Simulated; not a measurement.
# LiLaO2 (P2_1/c): V_La, q = −2, part 2 of 2

Aim: the structure, spin and electronic states of V_La in LiLaO2 (P2_1/c) with charge −2. The model is a cell of 64 host atoms with 1 La taken out.

Plane-wave PAW DFT, PBEsol; relaxation and single points of a defect supercell at fixed charge in a uniform background.

So far: Set-up; Relaxing the atoms, PBEsol.

## Step 2: Relaxing the atoms, PBEsol (continued)

Level of this step: plane-wave PAW DFT, PBEsol; relaxation of all atoms of a defect supercell at fixed charge in a uniform background.

The steps of the relaxation:

```
step  energy less that of the first step (eV)  largest force component (eV/Å)
   1                                   0.0000                          1.8954
   2                                  -1.9183                          1.0040
   3                                  -2.4916                          0.2615
   4                                  -2.6540                          0.1639
   5                                  -2.7208                          0.1633
   6                                  -2.7707                          0.1404
   7                                  -2.8049                          0.1154
   8                                  -2.8123                          0.1162
   9                                  -2.8327                          0.0586
  10                                  -2.8436                          0.0645
  11                                  -2.8463                          0.0643
  12                                  -2.8531                          0.0290
  13                                  -2.8537                          0.0090
```

The atoms that moved most (Å, from the sites as typed, ahead of the random displacement, the mean shift of all atoms taken out):

```
atom      dx      dy      dz  length
 Li7   0.359  -0.950   0.018   1.016
Li12  -0.146  -0.083  -0.648   0.669
 Li5  -0.199   0.021  -0.515   0.552
 Li4   0.129   0.075   0.430   0.455
 O48  -0.083   0.040  -0.386   0.397
 Li1   0.295  -0.084  -0.239   0.389
 O33   0.224  -0.129  -0.074   0.269
 O62  -0.099   0.178   0.141   0.248
```

The largest force component ends at 0.0090 eV/Å, within the tolerance of 0.02 eV/Å. The energy fell by 2.85 eV, counted from the randomly displaced start.

The atoms nearest to the centre after the run:

```
atom  distance (Å)
 Li7         1.745
 O56         2.591
 O60         2.626
 O45         2.632
 Li1         2.637
 O40         2.683
 O39         2.685
 O33         2.746
```

## Step 3: Single point on the relaxed structure

The relaxed structure is kept and the sampling changed to a 2×2×2 shifted mesh. This run also reports how far each state near the gap is spread, and the spin density at the nuclei.

The sampling is now a 2×2×2 shifted mesh.

qm2_M1.point/input.yaml reads:

```yaml
crystal:
  checkpoint: "../qm2_M1.relax.run"
  host: checkpoint
total_charge: -2
basis:
  ecutwfc: 420
  xc_grid: 2
hamiltonian:
  xc: pbesol
kpoints:
  mp_grid: { grid: [2, 2, 2], shift: [0.5, 0.5, 0.5] }
magnetization:
  spin_polarized: true
  initial_magnetization: 1
  spin_locking: { lock_magnetization: hard }
scf:
  occupations: { method: fermi_dirac, width: 0.01 }
  max_iter: 80
output:
  forces: true
  eigenvalues: true
  charged_corrections:
    epsilon: [4.5, 4.58, 4.51]
    static_epsilon: [[20.94, 0.0, 1.74], [0.0, 19.87, 0.0], [1.74, 0.0, 23.55]]
    defect_position: [0.313469, 0.497877, 0.614032]
  eigenstates: { localisation: true }
  populations: true
  efg: {}
  band_densities: [{ bands: [v1, v1] }, { bands: [c1, c1] }]
  write_density: true
  write_potential: true
  volumetric_format: npy
checkpoint:
  read: "../qm2_M1.relax.run"
  write: "../qm2_M1.point.run"
  compress: false
  write_wavefunctions: false
  write_every: 100000
```

Started as:

```
$ dft run input.yaml --threads 4 --pin off --max-ram 14131MiB --backend cpu --events-out ev --progress --plain --runs-dir out
```

Numbers of over 12 decimals in the logs are rounded to 6 here.

The log of the run:

```text
[...]
crystal.checkpoint: the structure is that of <dir>, a `relax` run, at its step 13: its result, under pbesol at a charge of -2 e; 63 atoms read, 0 with a starting moment; crystal.structure_sha256 for this input is
La: projections on atomic orbitals take those of the free atom [Kr 4d10] 4f0 5s2 5p6 5d1 6s2, of charge +0.00 (hamiltonian.pseudopotentials.projection_atoms); the dataset's partial waves leave at most 1.9e-5 of an orbital's norm unspanned inside its sphere
La: output.efg is read without spin–orbit coupling, which moves field gradients at and beside such atoms by some per cent and up to a factor of two; PAW files take it under magnetization.noncollinear and magnetization.spin_orbit
[...]
Crystal: 63 atoms, lattice volume = 819.245 Å³
Basis set: ecut = 420 eV, 16015 PW (Γ), exchange–correlation on 150×128×150 points (8 copies of the dense FFT grid, shifted against one another)
Bands: 267, of which v1, the nominal top of the filled ones, is band 204 counted from 1 (203 counted from 0)
Symmetry: 1 space group operations
[...]
k-points: 4 of 8 (time reversal used)
[...]
Stability of the state it starts from, as read at its close in the collinear treatment: not read negative (Ritz values of 1 − χ₀K, real part plus size of imaginary part, from 0.98 to 1.2, by its mixing steps under no symmetry); [...]
Starting moments: Σ|m| = 1 μB on 63 of 63 sites; this step starts from the density that it was given
[...]
iter 1 solved again at ethr=8.87e-6 eV; its pass at ethr=3.10e-3 eV (dr2=3.61e-2 eV) is discarded
[...]
SCF iter  14: F=-113687.998388 eV  HF=-113687.998388 eV  |F-HF|=1.96e-9  |Δ(HF+E_count)|=  2.76e-10  Δρ=4.70e-7 (↑1.69e-7 ↓4.70e-7)  dr2=3.86e-9  dr2_m=3.12e-10  M=1.000 μB ∫|m|=1.131 μB  ethr=2.28e-12  ⟨swp⟩=7.0  Hψ=9657  notcnv=0
SCF 1 converged in 14 iterations: F = -113687.998388 eV  dr2 = 3.86e-9
[...]
SCF converged after 14 iterations
[...]
Magnetization: 1.0000 μB (204.0000 up, 203.0000 down)
Absolute magnetization: 1.1330 μB (∫|ρ↑−ρ↓|, with the PAW one-centre terms)
[...]
Per-site moments (μB) at R_I (Å): [(-0.000199588, 0.750139), (-0.0002302, 0.794016), (-0.000119242, 0.772577), [... 60 left out ...]
Free energy (F): -113687.998388 eV
[...]
Internal energy: -113687.993413 eV  (E = F + TS)
E sigma→0 (E₀):  -113687.995900 eV
Entropy (-TS):   -0.004975 eV (-0.079 meV/atom)
Fermi energy:    8.004338 (↑ 10.009829, ↓ 7.978776) eV
[...]
--- Forces (eV/Å), atoms counted from 1 ---
  atom   1  Li    -0.00290753     0.00237670     0.01203637
  atom   2  Li     0.01789547    -0.00783390    -0.02066623
  [... 4 atoms left out ...]
  atom   7  Li    -0.00741509     0.00348177    -0.00308664
  [... 25 atoms left out ...]
  atom  33  O     -0.04537626     0.00538176     0.00933124
  [... 5 atoms left out ...]
  atom  39  O     -0.00052198    -0.03048176    -0.00700649
  atom  40  O     -0.02021272    -0.00134566     0.01170322
  [... 4 atoms left out ...]
  atom  45  O      0.02824072     0.04455621     0.00242370
  [... 2 atoms left out ...]
  atom  48  O     -0.01145583     0.02036880     0.01388331
  [... 7 atoms left out ...]
  atom  56  O      0.02364054    -0.01524613    -0.02293027
  [... 3 atoms left out ...]
  atom  60  O      0.02682933     0.01097687    -0.03664328
  [... 3 atoms left out ...]
  max |Σ_I F_I| component: 1.82e-5 eV/Å
--- PAW observables at the nuclei: V_zz in 10²¹ V/m², potentials from the cell's mean, atoms counted from 1 ---
  atom   1  Li V_zz =    -0.331224   η = 0.7319   by run symmetry: allowed
            electrostatic potential = -173.780592 V   contact ρ = 93.213767 e/Å³   contact ρ_s (e/Å³): all electrons -0.003399, valence -0.003337
  atom   2  Li V_zz =    -0.174596   η = 0.5759   by run symmetry: allowed
[...]
atom   7  Li V_zz =    +0.360352   η = 0.6999   by run symmetry: allowed
[...]
atom  33  O  V_zz =    -1.167923   η = 0.2306   by run symmetry: allowed
[...]
atom  39  O  V_zz =    +1.476361   η = 0.1712   by run symmetry: allowed
[...]
atom  40  O  V_zz =    -0.937669   η = 0.8363   by run symmetry: allowed
[...]
atom  45  O  V_zz =    -0.621444   η = 0.7104   by run symmetry: allowed
[...]
atom  48  O  V_zz =    +2.152264   η = 0.3762   by run symmetry: allowed
[...]
atom  56  O  V_zz =    -1.814104   η = 0.5924   by run symmetry: allowed
[...]
atom  60  O  V_zz =    -1.833930   η = 0.9648   by run symmetry: allowed
[...]
--- Charged-cell corrections in eV (Makov–Payne, q = -2.000 e, ε = [4.500, 4.580, 4.510] of the electrons, [[20.940, 0.000, 1.740], [0.000, 19.870, 0.000], [1.740, 0.000, 23.550]] with the ions) ---
[...]
F Makov-Payne    = n/a  (the rows are of the electrons' constant alone; dft place-levels tells what screens the charge)
[...]
--- Band table (eV; the first three rows and the last of 8) ---
[...]
[... further k-points left out ...]
--- Löwdin populations: 63 sites ---
  site symbol       q [e]    m [muB]
     0     Li      2.2604    -0.0008
     1     Li      2.2539    -0.0007
  [... 4 atoms left out ...]
     6     Li      2.2407    -0.0004
  [... 25 atoms left out ...]
    32      O      6.7101     0.0483
  [... 5 atoms left out ...]
    38      O      6.7141     0.0207
    39      O      6.6893     0.0313
  [... 4 atoms left out ...]
    44      O      6.7066     0.0458
  [... 2 atoms left out ...]
    47      O      6.8314     0.0130
  [... 7 atoms left out ...]
    55      O      6.8669     0.0099
  [... 3 atoms left out ...]
    59      O      6.7557     0.0917
  [... 3 atoms left out ...]
  spilling = 0.004692 (of n_electrons = 407.000000)
--- Band densities, each state counted as filled ---
  window                                       electrons  max residual (eV)  cut levels
  bands: [v1, v1]                    1.000000 + 1.000000             8.6e-5           0
  bands: [c1, c1]                    1.000000 + 1.000000             1.6e-4           0
```

Run time: 4 min. Hardware: 4 threads of Arm Neoverse V1, shared host; peak memory 4.6 GiB; 15 min of CPU time.

The column dr2 measures how far the density is from self-consistency, as an energy; F and HF (Harris–Foulkes) agree once it is small.

Under PBEsol at a 2×2×2 shifted mesh the largest force component on this structure is 0.07 eV/Å.

States next to the filling edge at the first k-point, on the run's own zero (eigenstates.tsv). The participation number counts the atoms that a state is spread over, of 63; bands count from 0.

```
spin  band  energy (eV)  occupation  participation  largest share on  share
down   197        7.739        1.00           31.0               O38   0.06
down   198        7.793        1.00           30.6               O48   0.08
down   199        7.822        1.00           29.3               O62   0.08
down   200        7.872        1.00           27.9               O60   0.09
down   201        7.890        1.00           23.1               O60   0.11
down   202        7.962        0.85           27.9               O60   0.08
down   203        8.021        0.01           27.3               O61   0.08
down   204       12.102        0.00           36.4              La17   0.06
down   205       12.158        0.00           33.5              La24   0.06
down   206       12.227        0.00           34.1              La26   0.07
down   207       12.273        0.00           31.4              La30   0.08
  up   198        7.750        1.00           28.2               O48   0.10
  up   199        7.779        1.00           31.3               O62   0.08
  up   200        7.800        1.00           25.8               O45   0.08
  up   201        7.833        1.00           24.0               O60   0.10
  up   202        7.887        1.00           27.8               O45   0.09
  up   203        7.928        1.00           30.4               O61   0.07
  up   204       12.100        0.00           36.3              La17   0.06
  up   205       12.156        0.00           33.5              La24   0.06
  up   206       12.225        0.00           34.2              La26   0.07
  up   207       12.270        0.00           31.4              La30   0.08
  up   208       12.330        0.00           34.3              La21   0.05
```

Valence electrons by atom (Löwdin), nearest atoms first, with the excess over far atoms of the same element, which can also hold differences between inequivalent host sites (the log counts sites from 0):

```
atom  distance from the centre (Å)  electrons  excess
 Li7                          1.75      2.241  -0.023
 O56                          2.59      6.867   0.174
 O60                          2.63      6.756   0.063
 O45                          2.63      6.707   0.013
 Li1                          2.64      2.260  -0.004
 O40                          2.68      6.689  -0.004
 O39                          2.68      6.714   0.021
 O33                          2.75      6.710   0.017
```

The largest moments in the atoms' spheres: O43 0.08, O60 0.07, O61 0.06, O36 0.05, O35 0.05, O33 0.04 μB.

Contact couplings A = (2/3) μ0 ge μB gN μN ρs / (2S h), for each element's most abundant magnetic isotope:

```
atom  isotope  distance from the centre (Å)  contact spin density (e/Å³)  A (MHz)
La29    139La                          3.51                      -0.0713     -6.7
La25    139La                          3.64                      -0.0691     -6.5
La19    139La                          5.80                      -0.0667     -6.3
La28    139La                          4.89                      -0.0651     -6.1
La27    139La                          5.55                      -0.0595     -5.6
La17    139La                          5.82                      -0.0590     -5.6
La21    139La                          3.78                      -0.0519     -4.9
La26    139La                          3.83                      -0.0496     -4.7
La31    139La                          4.91                      -0.0468     -4.4
La20    139La                          4.80                      -0.0420     -4.0
```

Spin density in the ac plane at fractional y = 0.498, through the centre, with atoms of Li and La and O within 0.45 Å of it.

Values in units of 1e-2 e/Å³, 13 rows by 16 columns, each cell a mean:
```
0.0 0.0 0.0 0.0 0.0 0.0 0.1 0.0 0.0 0.0 0.0 0.1 0.5 0.1 0.0 0.0
0.0 0.0 0.0 0.0 0.0 0.5 2.9 0.2 0.0 0.0 0.0 0.5 1.8 0.2 0.0 0.0
0.0 0.0 0.0 0.0 0.0 0.3 0.5 0.0 0.0 0.0 0.0 0.1 0.1 0.0 0.0 0.0
0.0 0.3 0.2 0.0 0.0 0.0 0.0 0.0 0.0 0.0 0.0 0.0 0.0 0.0 0.0 0.0
0.6 3.4 0.5 0.0 0.0 0.0 0.0 0.0 0.0 0.0 0.0 0.3 1.2 0.2 0.0 0.0
0.2 0.4 0.0 0.0 0.0 0.0 0.0 0.0 0.0 0.0 0.0 0.3 0.5 0.0 0.0 0.0
0.0 0.0 0.0 0.1 0.2 0.0 0.0 0.0 0.0 0.0 0.0 0.0 0.0 0.0 0.0 0.0
0.0 0.0 0.2 2.2 1.5 0.0 0.0 0.0 0.0 0.0 0.0 0.0 0.0 0.0 0.3 0.2
0.0 0.0 0.3 1.8 0.4 0.0 0.0 0.0 0.0 0.0 0.0 0.0 0.0 0.2 1.4 0.3
0.0 0.0 0.0 0.0 0.0 0.0 0.0 0.0 0.0 0.0 0.0 0.0 0.0 0.0 0.0 0.0
0.0 0.0 0.0 0.1 0.6 0.1 0.0 0.0 0.1 2.0 0.8 0.0 0.0 0.0 0.0 0.0
0.0 0.0 0.0 1.3 2.9 0.2 0.0 0.0 0.5 3.6 0.6 0.0 0.0 0.0 0.0 0.0
0.0 0.0 0.0 0.2 0.2 0.0 0.0 0.0 0.0 0.0 0.0 0.0 0.0 0.0 0.0 0.0
```
Columns run along a (11.0 Å), rows up along c (11.0 Å). Atoms in or near the plane, at fractional coordinates: Li at (0.45, 0.72), La at (0.82, 0.12), La at (0.19, 0.88), La at (0.69, 0.39), O at (0.63, 0.16), O at (0.38, 0.85), O at (0.88, 0.33), O at (0.74, 0.86).

Valence density in the ac plane at fractional y = 0.498, through the centre, with atoms of Li and La and O within 0.45 Å of it. It is the smooth field of the valence electrons, not physical close to the nuclei.

Ten even steps from '_' (0.0 e/Å³) to '@' (4.2 e/Å³), each cell a mean:
```
__________..::::..______________________________....__________
________::------::..__..----::______________..--==--..________
______..--------::....==@@%%--______________::####--__________
______::--------..__::++%%==..______________::==--..__________
______..::--::..____......____________________..______________
________....________________====______________________________
______..__________________::##--______________________________
__..----..____________________________________..::..__________
..--**++..__________________________________--**++::__________
..::--..__________________________________..==**--..__________
__________________________________________......______________
____________________________________________..________________
________________________________________..::::::..____________
______________....____________________..--------::____......__
____________::==--..________________..----------..__..++##==..
__________..====::__________________..--------::__..--##%%--..
__________......____________________..::::::..______::--::..__
______________________________________________________________
______________________________________....________......______
________________....______________..--++--..____::------..____
____________..--++--..____________--%%%%--..__::--------::____
____________::==++::____________..::==--..__..----------..____
____________..::..__________________..______..------::..______
______________________________________________......__________
```
Columns run along a (11.0 Å), rows up along c (11.0 Å). Atoms in or near the plane, at fractional coordinates: Li at (0.45, 0.72), La at (0.82, 0.12), La at (0.19, 0.88), La at (0.69, 0.39), O at (0.63, 0.16), O at (0.38, 0.85), O at (0.88, 0.33), O at (0.74, 0.86).

Electrostatic potential energy in the ac plane at fractional y = 0.498, through the centre, with atoms of Li and La and O within 0.45 Å of it. With pseudopotentials it is smooth inside the atoms' cores, unlike the true potential.

Ten even steps from '0' (-32 eV) to '9' (14 eV), each cell a mean:
```
9998754357899999999999988899999
9987300016886589999999964699999
9974035017840169999999721599999
9872011058831489999999756999999
9874112589988987899999999999999
8887777899999744699999999999988
8999999999998534799999999998767
9865899999998768999999988998668
9524899999999999999999623899889
9768999999999999888999425999999
9999999999999998878999889999999
9999999999999999889988778899999
9999999999999999998863236899999
9999999999999999997410004799889
9999997469999999985116205884249
9999985479999999984001037861159
9999998899999999986322578986799
9999999999999888888778899988899
9999999999998668999899988656789
9999999989997678995469874101479
9999999636998889951159730320379
9999997338999999964688501411589
9999999889999999999998510015899
9999988888999999999998765578999
```
Columns run along a (11.0 Å; values clipped at the 3rd and 97th percentile), rows up along c (11.0 Å). Atoms in or near the plane, at fractional coordinates: Li at (0.45, 0.72), La at (0.82, 0.12), La at (0.19, 0.88), La at (0.69, 0.39), O at (0.63, 0.16), O at (0.38, 0.85), O at (0.88, 0.33), O at (0.74, 0.86).

From the caveats of place-levels on the PBEsol run of this state at a 2×2×2 shifted mesh, each cut to its opening words:

- charge −2 (1 μB): it parts from the run at its places by a charge that spreads by about 3.4 Å along one vector (1.3 Å or more is wide), by its potential at epsilon [4.5, 4.58, [...]
- charge −2 (1 μB): its displacements don't fall off away from the defect: farther atoms stand 0.051 Å off the host's places
- charge −2 (1 μB): its moments are held at its close (magnetization.spin_locking), by a field of 0.021 eV a Bohr magneton, and its energy and levels are of the state that this [...]

## Step 4: Summary of results

```
charge                                                                 : −2
total moment                                                           : 1.00 μB, locked in the input
energy gained in the first finished relaxation of this state as set up : 2.85 eV, from the randomly displaced start
largest displacement from the ideal sites                              : 1.02 Å
atoms nearest to the centre                                            : Li 1.75, O 2.59, O 2.63, O 2.63, Li 2.64, O 2.68, O 2.68 Å
states at the filling edge                                             : filled in part
largest moment in an atom's sphere                                     : 0.08 μB on O43; 1 other comes within a tenth of that
```

In words: At charge −2 the cell relaxes by 2.85 eV from its start (a figure that depends in part on that start) in its first finished relaxation; after the last one (PBEsol) atoms stand up to 1.02 Å from the ideal sites. place-levels (PBEsol) holds charge −2 at 1 μB, and puts (−1/−2) at 0.08 eV and (−2/−3) at 0.31 eV above the valence top, with a gap of 3.74 eV. The energy fell by 2.854 eV from the randomly displaced start; against the sites as typed, Li7 ends farthest off, by 1.02 Å, once the mean shift is taken out. Against a neutral run at the same places, place-levels reads the difference in charge as wide (3.41 Å where it is widest against the cell, wide from 1.27 Å); the carrier so read can be that of either run. Under PBEsol at a 2×2×2 shifted mesh, some levels at the filling edge are filled in part, under a smearing of 0.01 eV. Under PBEsol the spin or a carrier reads as spread out; as far as it is, those hyperfine couplings shrink as the cell grows and aren't those of a centre alone. Limits: PBEsol makes the gap too small and tends to spread out bound carriers; spin–orbit coupling, which can matter with heavy atoms, is left out.

[Logs are printed without paths, hosts, clocks, repeated set-up lines and the standing remarks that a program may print on its own settings, such as how far it seeks lower states.]

[Hosts, paths, dates, database ids (printed as entryN), source tags and the programs' standing remarks are cut or masked in the printed files.]

[A defect's name tells the site on which it was built; relaxed atoms can leave that site.]

[For some hosts the program warned that the k-mesh of the response run may be too coarse for force constants and the static dielectric constant; such warnings are not shown here.]
